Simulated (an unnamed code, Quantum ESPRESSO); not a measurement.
Consider KF, space group Pm-3m.

```
K F
1.0
     3.08104    0.00000    0.00000
     0.00000    3.08104    0.00000
     0.00000    0.00000    3.08104
K F
1 1
Direct
  0.00000 0.00000 0.00000
  0.50000 0.50000 0.50000
```

Computed with Quantum ESPRESSO 8.0 development, patched: DFT LDA, scalar-relativistic, plane waves, PseudoDojo norm-conserving pseudopotentials. Settings: cutoff 84 Ry, 8×8×8 k-mesh, fixed occupations, response threshold 1.00e-18, field response on, Raman on, q point (0, 0, 0).

What does the calculation give for the Born charge (rows field, columns displacement), before the sum rule?

Neutrality makes the Born charges add up to zero. The most electronegative element, F, alone carries negative charge. Mean Born charge (rows field, columns displacement), before the sum rule: K1 1.19, F2 -1.19 e.

Born charge (rows field, columns displacement), before the sum rule (e), principal values of the symmetric part by kind of site:

```
atom  atoms with these values    low  middle   high   mean
  K1                        1   1.19    1.19   1.19   1.19
  F2                        1  -1.19   -1.19  -1.19  -1.19
```

In full for K1:

```
1.19 0.00 0.00
0.00 1.19 0.00
0.00 0.00 1.19
```

Wall times in the study that this comes from, which may hold more runs than are used here (LDA, KF, 2 atoms, k-mesh 8×8×8, cutoff 84 Ry), all on 2 MPI ranks of Intel Xeon Platinum 8488C (Sapphire Rapids), shared host:

| program | run | wall time |
| --- | --- | --- |
| Quantum ESPRESSO's pw.x | SCF | 7.3 s |
| Quantum ESPRESSO's ph.x | phonons by linear response | 4.1 min |

Each time is that of one step. Some steps read the files of earlier runs, which need not all be listed here.

[Host names and launcher messages were left out of these logs when they were recorded.]

[Logs are printed without paths, hosts, clocks, repeated set-up lines and the standing remarks that a program may print on its own settings, such as how far it seeks lower states.]

[Hosts, paths, dates, database ids (printed as entryN), source tags and the programs' standing remarks are cut or masked in the printed files.]
